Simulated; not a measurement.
# Magnetic state of MnIn2Te4 from several starts

Does MnIn2Te4 prefer parallel or opposed moments?

Program: an electronic-structure code. Level of theory: PBE; plane-wave spin-polarised DFT, collinear, default PAW files, self-consistent single point. Results are calculated unless marked as measured.

In doubt: couplings from runs with rigid moments are approximate, which bears on exchange couplings and what follows from them.

### Step 1. The starting structure

It takes space group I-42m (No. 121, tetragonal). The conventional cell has a = 6.267 Å, b = 6.267 Å, c = 12.619 Å, α = 90.00°, β = 90.00°, γ = 90.00°. Nearest to Mn lie 4 Te at 2.75 Å. In has 4 Te at 2.82 Å nearest. Nearest to Te lie 1 Mn at 2.75 Å and 2 In at 2.82 Å. Farther neighbours and most contacts between anions are not listed.

### Step 2. Start 1: ferro +

A self-consistent run from these starting moments shows which magnetic state they lead to.

All moments start parallel, the simplest order.

Input file input.yaml:

```yaml
crystal:
  lattice:
    - [-3.1335946975, 3.1335946975, 6.3093599802]
    - [3.1335946975, -3.1335946975, 6.3093599802]
    - [3.1335946975, 3.1335946975, -6.3093599802]
  atoms:
    - { symbol: Mn, position: [0.5, 0.5, 0.0], spin: 4.5 }
    - { symbol: In, position: [0.25, 0.75, 0.5] }
    - { symbol: In, position: [0.75, 0.25, 0.5] }
    - { symbol: Te, position: [0.12214513, 0.65352002, 0.0] }
    - { symbol: Te, position: [0.87785487, 0.87785487, 0.53137489] }
    - { symbol: Te, position: [0.65352002, 0.12214513, 0.0] }
    - { symbol: Te, position: [0.34647998, 0.34647998, 0.46862511] }
magnetization:
  spin_polarized: true
kpoints:
  mp_grid: { grid: [6, 6, 6] }
hamiltonian:
  xc: pbe
scf:
  occupations: { method: fermi_dirac, width: 0.02 }
checkpoint:
  write: ground.run
  compress: false
  write_wavefunctions: false
  write_every: 100000
```

Command:

```sh
$ dft run input.yaml --threads 4 --pin off --max-ram 8192MiB --backend cpu --events-out ev --progress --plain --runs-dir out
```

Numbers of over 12 decimals in the logs are rounded to 6 here.

Log:

```text
Engine: dft, aarch64-unknown-linux-gnu
Pseudopotentials: kind: paw
Pseudopotential: Mn, paw, valence charge 15, recommended cutoff 420 eV (normal), Mn.paw
Pseudopotential: In, paw, valence charge 13, recommended cutoff 420 eV (normal), In.paw
Pseudopotential: Te, paw, valence charge 16, recommended cutoff 420 eV (normal), Te.paw
Functional definition: PBE
  parameter kappa = 0.804
  parameter beta = 0.066725
  exchange = pbe_x(kappa = kappa, mu = beta*pi^2/3)
  correlation = pbe_c(beta = beta)
Crystal: 7 atoms, lattice volume = 247.817 Å³
Basis set: ecut = 420 eV, 4893 PW (Γ)
Bands: 66, of which v1, the nominal top of the filled ones, is band 53 counted from 1 (52 counted from 0)
Symmetry: 8 space group operations
Space group: I-42m (ITA 121), of the structure as read, at distance tolerance 6.3e-5 Å
Magnetic group: BNS 121.327 (UNI 987), of the structure as read, at distance tolerance 6.3e-5 Å
k-points: 30 of 216 (time reversal used)
Non-local potential: Mn, projectors of the file, l = 0: 3, l = 1: 2, l = 2: 3, l = 3: 1
Non-local potential: In, projectors of the file, l = 0: 2, l = 1: 2, l = 2: 2, l = 3: 2
Non-local potential: Te, projectors of the file, l = 0: 2, l = 1: 2, l = 2: 2, l = 3: 2
PAW form: soft (Blöchl's): semilocal exchange-correlation on the pseudo side does not see the compensation charge
PAW one-centre angular grid: Mn, 590 points (default); XC on 64 Gauss nodes
PAW one-centre angular grid: In, 590 points (default); XC on 64 Gauss nodes
PAW one-centre angular grid: Te, 590 points (default); XC on 64 Gauss nodes
Initial density: superposition of atomic densities (chi_scale 0.1, normalization cell, long waves kept (reshape's long-wave potential 0.02 eV rms))
Starting moments: Σ|m| = 4.5 μB on 1 of 7 sites
Initial wavefunctions: pseudopotential atomic-orbital guess
Functional: x = pbe(κ = 0.804, μ = 0.219515), c = pbe(β = 0.066725)
SCF iter   1: F=—  HF=-43016.801532 eV  |F-HF|=—  |Δ(HF+E_count)|=         —  Δρ=2.53e-2 (↑2.53e-2 ↓2.34e-2)  dr2=9.42e0  dr2_m=3.19e-2  M=4.954 μB ∫|m|=4.955 μB  β_m=0.30  ethr=3.10e-3  ⟨swp⟩=6.5  Hψ=14697  notcnv=0  defer=8
Mixer restart at iter 1: flushing history
preconditioner: auto → Kerker (q_TF=auto, 2.364 Å⁻¹)  [metal: Δε(μ)=0.065 eV  Ē_g=10.940 eV  σ=0.020 eV  W_gap=0.48  n_scr=60 (ndim 8)  ℏωp=17.8 eV  f_vac=0.032  D(μ)=0.74/eV (n_scr^D=0)]
spin=Collinear: Kerker preconditioning applied to the charge; magnetization (m = ρ↑ − ρ↓) channel mixes plain (no charge-response kernel on spin).
SCF iter   2: F=—  HF=-43016.700681 eV  |F-HF|=—  |Δ(HF+E_count)|=   1.01e-1  Δρ=1.18e-2 (↑1.14e-2 ↓1.18e-2)  dr2=3.31e0  dr2_m=9.10e-3  M=4.991 μB ∫|m|=4.997 μB  β_m=0.42  ethr=3.10e-3  ⟨swp⟩=2.8  Hψ=8303  notcnv=0  defer=392
preconditioner: auto → Resta (q_TF=auto, 2.364 Å⁻¹)  ε∞=3.6  [insulator: Δε(μ)=0.118 eV  Ē_g=11.127 eV  σ=0.020 eV  W_gap=0.54  n_scr=60 (ndim 8)  ℏωp=17.8 eV  f_vac=0.034  D(μ)=0.15/eV (n_scr^D=0)  ε∞_Penn≈3.6]
spin=Collinear: Resta preconditioning applied to the charge; magnetization (m = ρ↑ − ρ↓) channel mixes plain (no charge-response kernel on spin).
SCF iter   3: F=—  HF=-43016.332462 eV  |F-HF|=—  |Δ(HF+E_count)|=   3.68e-1  Δρ=5.24e-3 (↑4.98e-3 ↓5.24e-3)  dr2=5.31e-1  dr2_m=2.05e-3  M=4.995 μB ∫|m|=5.012 μB  β_m=0.58  ethr=3.10e-3  ⟨swp⟩=2.9  Hψ=4987  notcnv=0  defer=383
SCF iter   4: F=—  HF=-43016.211176 eV  |F-HF|=—  |Δ(HF+E_count)|=   1.21e-1  Δρ=2.52e-3 (↑1.99e-3 ↓2.52e-3)  dr2=4.87e-2  dr2_m=6.11e-4  M=4.998 μB ∫|m|=5.029 μB  β_m=0.69  ethr=5.06e-4  ⟨swp⟩=3.2  Hψ=6111  notcnv=0  defer=376
SCF iter   5: F=—  HF=-43016.239574 eV  |F-HF|=—  |Δ(HF+E_count)|=   2.84e-2  Δρ=1.43e-3 (↑4.77e-4 ↓1.43e-3)  dr2=1.00e-2  dr2_m=1.03e-3  M=4.998 μB ∫|m|=5.032 μB  β_m=0.85  ethr=4.64e-5  ⟨swp⟩=2.8  Hψ=6436  notcnv=0  defer=376
SCF iter   6: F=—  HF=-43016.243173 eV  |F-HF|=—  |Δ(HF+E_count)|=   3.60e-3  Δρ=5.59e-4 (↑5.59e-4 ↓3.94e-4)  dr2=2.34e-3  dr2_m=2.57e-5  M=4.998 μB ∫|m|=5.033 μB  β_m=0.88  ethr=9.53e-6  ⟨swp⟩=2.7  Hψ=7636  notcnv=0  defer=376
SCF iter   7: F=—  HF=-43016.243529 eV  |F-HF|=—  |Δ(HF+E_count)|=   3.56e-4  Δρ=1.94e-4 (↑1.12e-4 ↓1.94e-4)  dr2=2.86e-4  dr2_m=5.29e-6  M=4.998 μB ∫|m|=5.033 μB  β_m=0.94  ethr=2.23e-6  ⟨swp⟩=2.1  Hψ=5108  notcnv=0  defer=374
SCF iter   8: F=—  HF=-43016.243597 eV  |F-HF|=—  |Δ(HF+E_count)|=   6.84e-5  Δρ=4.34e-5 (↑2.34e-5 ↓4.34e-5)  dr2=1.30e-5  dr2_m=5.69e-7  M=4.998 μB ∫|m|=5.034 μB  β_m=0.97  ethr=2.72e-7  ⟨swp⟩=2.0  Hψ=4914  notcnv=0  defer=374
SCF iter   9: F=—  HF=-43016.243611 eV  |F-HF|=—  |Δ(HF+E_count)|=   1.31e-5  Δρ=1.09e-5 (↑1.07e-5 ↓1.09e-5)  dr2=1.69e-6  dr2_m=6.06e-9  M=4.998 μB ∫|m|=5.034 μB  β_m=0.87  ethr=1.24e-8  ⟨swp⟩=2.0  Hψ=6882  notcnv=0  defer=374
SCF iter  10: F=—  HF=-43016.243611 eV  |F-HF|=—  |Δ(HF+E_count)|=   4.28e-7  Δρ=7.49e-6 (↑7.49e-6 ↓4.06e-6)  dr2=3.09e-7  dr2_m=9.62e-9  M=4.998 μB ∫|m|=5.034 μB  β_m=0.79  ethr=1.61e-9  ⟨swp⟩=2.0  Hψ=6869  notcnv=0  defer=374
SCF iter  11: F=—  HF=-43016.243611 eV  |F-HF|=—  |Δ(HF+E_count)|=   4.72e-8  Δρ=2.24e-6 (↑2.18e-6 ↓2.24e-6)  dr2=4.54e-8  dr2_m=1.37e-10  M=4.998 μB ∫|m|=5.034 μB  β_m=0.79  ethr=2.94e-10  ⟨swp⟩=2.0  Hψ=7111  notcnv=0  defer=374
SCF iter  12: F=-43016.243611 eV  HF=-43016.243611 eV  |F-HF|=1.52e-9  |Δ(HF+E_count)|=   1.57e-8  Δρ=8.43e-7 (↑6.81e-7 ↓8.43e-7)  dr2=7.70e-9  dr2_m=3.42e-11  M=4.998 μB ∫|m|=5.034 μB  ethr=4.32e-11  ⟨swp⟩=1.0  Hψ=10074  notcnv=0
SCF 1 converged in 12 iterations: F = -43016.243611 eV  dr2 = 7.70e-9
  greatest PAW one-centre occupation: 1.003 electrons in one spin orbital (limit 2), on the Mn atom at site 0 (counted from 0), in its partial waves of l = 1
SCF converged after 12 iterations
Magnetization: 4.9978 μB (54.9989 up, 50.0011 down)
Absolute magnetization: 5.0366 μB (∫|ρ↑−ρ↓|, with the PAW one-centre terms)
Spin contamination: 0.0263 ħ² per cell (⟨S²⟩ above its minimum at these occupations)
Per-site moments (μB) at R_I (Å): [(4.221077, 1.133331), (0.026566, 1.163375), (0.026566, 1.163375), (0.028159, 1.133331), (0.028159, 1.133331), (0.028159, 1.133331), (0.028159, 1.133331)]
Free energy (F): -43016.243611 eV
Harris-Foulkes:  -43016.243611 eV  (|F-HF|=1.52e-9)
Internal energy: -43016.243484 eV  (E = F + TS)
E sigma→0 (E₀):  -43016.243548 eV
Entropy (-TS):   -0.000127 eV (-0.018 meV/atom)
Fermi energy:    6.820551 eV
--- Per-component energies (eV) ---
  E_band       = -1650.148624
  E_kinetic    = 1504.385004
  E_local      = -11444.826073  (includes V_loc(G=0)·N_el)
  E_nonlocal   = -253.832623
  E_hartree    = 5867.926323
  E_xc         = -1036.254998
  E_vxc        = -753.596670  (∫ρ·V_xc dr)
  E_paw        = -28267.605146  (= ΣΔE_a)
  E_vpaw       = -2438.134516  (= ΣTr[D̂ρ^β])
  E_aug_tail   = -0.000634  (compensation charges beyond the density's cutoff)
  E_ewald      = -9386.035337
  E_smearing   = -0.000127  (= −TS)
  E_closure    = 0.000000  (closes the sum)
  Σ components = -43016.243611   (vs F -43016.243611, Δ=0.00e0)
```

The job ended after 34 s (4 threads of Arm Neoverse V1, shared host; peak memory 1.1 GiB; 2.1 min of CPU time).

Site moment by atom:

```
atom  site moment (μB)
 Mn1              4.22
 In2              0.03
 In3              0.03
 Te4              0.03
 Te5              0.03
 Te6              0.03
 Te7              0.03
```

The run ends ferromagnetic, with moments up to 4.22 μB.

### Step 3. Order 2, typed as antiferro q=(0,0,1/2) +−

Wavevectors q are in fractions of the reciprocal vectors of the first cell as typed.

Now an order with opposed moments, at the same cutoff and smearing.

The cell is doubled to 14 atoms to hold this order.

Input file input.yaml:

```yaml
crystal:
  lattice:
    - [-3.1335946975, 3.1335946975, 6.3093599802]
    - [3.1335946975, -3.1335946975, 6.3093599802]
    - [6.267189395, 6.267189395, -12.6187199604]
  atoms:
    - { symbol: Mn, position: [0.5, 0.5, 0.0], spin: 4.5 }
    - { symbol: Mn, position: [0.5, 0.5, 0.5], spin: -4.5 }
    - { symbol: In, position: [0.25, 0.75, 0.25] }
    - { symbol: In, position: [0.25, 0.75, 0.75] }
    - { symbol: In, position: [0.75, 0.25, 0.25] }
    - { symbol: In, position: [0.75, 0.25, 0.75] }
    - { symbol: Te, position: [0.12214513, 0.65352002, 0.0] }
    - { symbol: Te, position: [0.12214513, 0.65352002, 0.5] }
    - { symbol: Te, position: [0.87785487, 0.87785487, 0.265687445] }
    - { symbol: Te, position: [0.87785487, 0.87785487, 0.765687445] }
    - { symbol: Te, position: [0.65352002, 0.12214513, 0.0] }
    - { symbol: Te, position: [0.65352002, 0.12214513, 0.5] }
    - { symbol: Te, position: [0.34647998, 0.34647998, 0.234312555] }
    - { symbol: Te, position: [0.34647998, 0.34647998, 0.734312555] }
magnetization:
  spin_polarized: true
kpoints:
  mp_grid: { grid: [6, 6, 3] }
hamiltonian:
  xc: pbe
scf:
  occupations: { method: fermi_dirac, width: 0.02 }
checkpoint:
  write: ground.run
  compress: false
  write_wavefunctions: false
  write_every: 100000
output:
  write_density: true
  write_potential: true
  elf: true
  volumetric_format: npy
```

Log:

```text
[...]
Crystal: 14 atoms, lattice volume = 495.634 Å³
Basis set: ecut = 420 eV, 9699 PW (Γ)
Bands: 132, of which v1, the nominal top of the filled ones, is band 105 counted from 1 (104 counted from 0)
Symmetry: 4 space group operations
[...]
k-points: 26 of 108 (time reversal used)
[...]
Starting moments: Σ|m| = 9 μB on 2 of 14 sites
Starting magnetic order: antiferromagnet; a translation exchanges its spin sublattices: spin-degenerate at every k-point
[...]
SCF iter   1: F=—  HF=-86033.614745 eV  |F-HF|=—  |Δ(HF+E_count)|=         —  Δρ=2.45e-2 (↑2.45e-2 ↓2.45e-2)  dr2=1.93e1  dr2_m=5.23e-2  M=0.000 μB ∫|m|=9.396 μB  β_m=0.30  ethr=3.10e-3  ⟨swp⟩=6.1  Hψ=12684  notcnv=0  defer=60
[...]
SCF iter  12: F=-86032.516024 eV  HF=-86032.516024 eV  |F-HF|=5.38e-10  |Δ(HF+E_count)|=   1.16e-8  Δρ=2.76e-7 (↑2.76e-7 ↓2.76e-7)  dr2=1.42e-9  dr2_m=4.22e-11  M=0.000 μB ∫|m|=9.756 μB  ethr=6.53e-12  ⟨swp⟩=10.0  Hψ=17738  notcnv=0
SCF 1 converged in 12 iterations: F = -86032.516024 eV  dr2 = 1.42e-9
[...]
SCF converged after 12 iterations
Magnetization: 0.0000 μB (105.0000 up, 105.0000 down)
Absolute magnetization: 9.7718 μB (∫|ρ↑−ρ↓|, with the PAW one-centre terms)
[...]
Per-site moments (μB) at R_I (Å): [(4.208799, 1.133331), (-4.208799, 1.133331), (4.671418067177379e-17, 1.163375), (-5.595445502835998e-17, 1.163375), (-2.2444571735509366e-17, 1.163375), (-4.107759806311367e-17, 1.163375), (0.000886878, 1.133331), (-0.000886878, 1.133331), (0.017477, 1.133331), (-0.017477, 1.133331), (0.000886878, 1.133331), (-0.000886878, 1.133331), (-0.017477, 1.133331), (0.017477, 1.133331)]
Free energy (F): -86032.516024 eV
[...]
Internal energy: -86032.516024 eV  (E = F + TS)
E sigma→0 (E₀):  -86032.516024 eV
Entropy (-TS):   -0.000000 eV (-0.000 meV/atom)
Fermi energy:    6.872525 eV
[...]
--- Band table (eV; the first three rows and the last of 52) ---
  k-point 0 ↑: bands = [... 101 lower, 5.8588, 6.3831, 6.5227, 6.6462, 7.0935, 7.3146, 8.0380, 8.2095, ... 23 higher]
  k-point 1 ↑: bands = [... 101 lower, 5.8413, 5.9470, 6.1451, 6.6074, 7.6810, 7.9477, 8.1043, 8.1581, ... 23 higher]
  k-point 2 ↑: bands = [... 101 lower, 5.7434, 6.0984, 6.3563, 6.4482, 7.5869, 7.6967, 7.9568, 8.2241, ... 23 higher]
  k-point 25 ↓: bands = [... 101 lower, 5.6216, 5.6259, 5.9381, 6.1966, 7.4457, 7.5350, 7.9226, 8.1683, ... 23 higher]
```

Wall time 1.9 min (4 threads); peak memory 3 GiB.

Site moment by atom:

```
atom  site moment (μB)
 Mn1              4.21
 Mn2             -4.21
 In3              0.00
 In4              0.00
 In5              0.00
 In6              0.00
 Te7              0.00
 Te8              0.00
 Te9              0.02
Te10             -0.02
Te11              0.00
Te12              0.00
Te13             -0.02
Te14              0.02
```

The run ends antiferromagnetic, with moments up to 4.21 μB, 2.06 meV an atom below the first run in free energy.

### Step 4. Order 3, typed as antiferro q=(0,1/2,0) +−

A self-consistent run from these starting moments shows which magnetic state they lead to.

The cell is doubled to 14 atoms to hold this order.

This run holds the same structure in another cell (b 7.710 → 15.420 Å, c 15.420 → 7.710 Å).

Input file input.yaml:

```yaml
crystal:
  lattice:
    - [-3.1335946975, 3.1335946975, 6.3093599802]
    - [6.267189395, -6.267189395, 12.6187199604]
    - [3.1335946975, 3.1335946975, -6.3093599802]
  atoms:
    - { symbol: Mn, position: [0.5, 0.25, 0.0], spin: 4.5 }
    - { symbol: Mn, position: [0.5, 0.75, 0.0], spin: -4.5 }
    - { symbol: In, position: [0.25, 0.375, 0.5] }
    - { symbol: In, position: [0.25, 0.875, 0.5] }
    - { symbol: In, position: [0.75, 0.125, 0.5] }
    - { symbol: In, position: [0.75, 0.625, 0.5] }
    - { symbol: Te, position: [0.12214513, 0.32676001, 0.0] }
    - { symbol: Te, position: [0.12214513, 0.82676001, 0.0] }
    - { symbol: Te, position: [0.87785487, 0.438927435, 0.53137489] }
    - { symbol: Te, position: [0.87785487, 0.938927435, 0.53137489] }
    - { symbol: Te, position: [0.65352002, 0.061072565, 0.0] }
    - { symbol: Te, position: [0.65352002, 0.561072565, 0.0] }
    - { symbol: Te, position: [0.34647998, 0.17323999, 0.46862511] }
    - { symbol: Te, position: [0.34647998, 0.67323999, 0.46862511] }
magnetization:
  spin_polarized: true
kpoints:
  mp_grid: { grid: [6, 3, 6] }
hamiltonian:
  xc: pbe
scf:
  occupations: { method: fermi_dirac, width: 0.02 }
checkpoint:
  write: ground.run
  compress: false
  write_wavefunctions: false
  write_every: 100000
```

Log:

```text
[...]
Crystal: 14 atoms, lattice volume = 495.634 Å³
Basis set: ecut = 420 eV, 9737 PW (Γ)
Bands: 132, of which v1, the nominal top of the filled ones, is band 105 counted from 1 (104 counted from 0)
Symmetry: 2 space group operations
[...]
k-points: 34 of 108 (time reversal used)
[...]
Starting moments: Σ|m| = 9 μB on 2 of 14 sites
[...]
Free energy (F): -86032.520388 eV
[...]
Internal energy: -86032.520388 eV  (E = F + TS)
E sigma→0 (E₀):  -86032.520388 eV
Fermi energy:    6.791693 eV
[...]
[key lines of the parts left out:]
SCF converged after 12 iterations
Magnetization: 0.0000 μB (105.0000 up, 105.0000 down)
```

Run time: 2 min. Hardware: 4 threads; peak memory 3.1 GiB.

Site moment by atom:

```
atom  site moment (μB)
 Mn1              4.20
 Mn2             -4.20
 In3              0.01
 In4             -0.01
 In5              0.01
 In6             -0.01
 Te7              0.01
 Te8             -0.01
 Te9              0.01
Te10             -0.01
Te11              0.01
Te12             -0.01
Te13              0.01
Te14             -0.01
```

The run ends antiferromagnetic, with moments up to 4.20 μB, 2.37 meV an atom below the first run in free energy.

### Step 5. The states side by side

Lowest of the starts tried; no proof of the ground state. Ranking, by row:

```
             typed order        final state  order kept  energy over the lowest (meV an atom)  energy (meV a magnetic atom)  largest moment (μB)  net moment (μB a cell)  atoms
antiferro q=(0,1/2,0) +-  antiferromagnetic         yes                                     0                             0                4.203                       0     14
antiferro q=(0,0,1/2) +-  antiferromagnetic         yes                                 0.312                         2.182                4.209                       0     14
                 ferro +      ferromagnetic         yes                                 2.369                         16.58                4.221                   4.998      7
```

### Step 6. Do the couplings give these energies?

Couplings from a run on the lowest state (rigid moments), for some of the shells:

```
 pair  distance (Å)  mean J (meV)  range within the shell (meV)
Mn–Mn          6.27        -0.437                        0.0079
Mn–Mn          7.71         -1.37                         0.040
```

With E = −Σ J e·e over ordered pairs, summed pair by pair out to 8.86 Å, the orders cost (meV a magnetic atom):

```
             typed order  self-consistent  from the couplings
antiferro q=(0,1/2,0) +-              0.0                 0.0
antiferro q=(0,0,1/2) +-              2.2                 1.8
                 ferro +             16.6                16.2
```

### Step 7. Results

* lowest state found: antiferromagnetic (typed antiferro q=(0,1/2,0) +−)
* largest site moment in that state: 4.20 μB
* net moment a cell in that state: 0 μB
* next state: antiferromagnetic, 2.18 meV a magnetic atom higher

In words: Of the runs that finished, the antiferromagnetic state from the start «antiferro q=(0,1/2,0) +−» lies lowest, with moments up to 4.20 μB, 2.2 meV a magnetic atom below the next, another antiferromagnetic state. The moments on Mn change by no more than 1 % between the orders, so they keep their size. A coupling run on the lowest state with moments reads a negative rotation (-11 meV a cell at q = (-0.50, 0.00, -0.50) of its cell, a point of a coarse mesh), so another order, collinear or not, may lie lower; for orders in the ranking the self-consistent energies outweigh this reading. The couplings rank the orders as the self-consistent runs do; the largest miss is 0.420 meV, on an order at 2.18 meV.

Caveats: Only the starts of this study were tried, which is no proof of the ground state: further patterns and wavevectors are not in the ranking. The cell is a computed entry of a database, at its computed volume; whether it is the phase that this substance takes at low temperature was not checked, so the results belong to this structure alone.

[Logs and program files are shortened in this print: banners, set-up blocks, solver, clock and traceback lines can be left out without a mark of their own.]

[Logs are printed without paths, hosts, clocks, repeated set-up lines and the standing remarks that a program may print on its own settings, such as how far it seeks lower states.]

[Hosts, paths, dates, database ids (printed as entryN), source tags and the programs' standing remarks are cut or masked in the printed files.]

[Where a cell is said to come from a database of computed structures, the database is the Materials Project.]
